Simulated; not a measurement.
The system is MnSn2, space group I4/mcm.

```
Mn Sn
1.0
    -3.32950    3.32950    2.72350
     3.32950   -3.32950    2.72350
     6.65900    6.65900   -5.44700
Mn Sn
4 8
Direct
  0.25000 0.25000 0.00000
  0.25000 0.25000 0.50000
  0.75000 0.75000 0.00000
  0.75000 0.75000 0.50000
  0.66230 0.16230 0.41230
  0.66230 0.16230 0.91230
  0.16230 0.33770 0.25000
  0.16230 0.33770 0.75000
  0.33770 0.83770 0.08770
  0.33770 0.83770 0.58770
  0.83770 0.66230 0.25000
  0.83770 0.66230 0.75000
```

Computed with an electronic-structure code: PBEsol; plane-wave spin-polarised DFT, collinear, default PAW files, self-consistent single point. Settings: cutoff 420 eV, 10×10×5 k-mesh, Fermi-Dirac occupations, smearing width 0.1 eV, initial order antiferro q=(0,0,1/2) +--+, supercell matrix ([1, 0, 0], [0, 1, 0], [0, 0, 2]), start orbitals atoms, PAW set soft 2, starting moments 3.5 -3.5 -3.5 3.5 0 0 0 0 0 0 0 0 μB. Functional: PBEsol. The cell is a database entry; whether it is the phase that this substance takes at low temperature was not checked, so the results belong to this structure alone.

In doubt: warnings of the run leave room for a lower electronic state, so energies may not be the lowest and differences between runs may mislead.

Give the site moment at this level of theory.

Opposed moments of equal size cancel, so the cell has no net moment. Symmetry leaves 3 kinds of site among the 12 atoms, and equivalent atoms carry values of equal size. Of the site moment by atom, the largest in size is -2.71 μB, on Mn2.

Site moment by atom:

```
atom  site moment (μB)
 Mn1              2.71
 Mn2             -2.71
 Mn3             -2.71
 Mn4              2.71
 Sn5              0.00
 Sn6              0.00
 Sn7              0.00
 Sn8              0.00
 Sn9              0.00
Sn10              0.00
Sn11              0.00
Sn12              0.00
```

The run (SCF, PBEsol, spin-polarised, MnSn2, 12 atoms, k-mesh 10×10×5, cutoff 420 eV) took 2 min on 4 threads of Arm Neoverse V1, shared host.

[Logs and program files are shortened in this print: banners, set-up blocks, solver, clock and traceback lines can be left out without a mark of their own.]

[Logs are printed without paths, hosts, clocks, repeated set-up lines and the standing remarks that a program may print on its own settings, such as how far it seeks lower states.]

[Hosts, paths, dates, database ids (printed as entryN), source tags and the programs' standing remarks are cut or masked in the printed files.]

[Where a cell is said to come from a database of computed structures, the database is the Materials Project.]
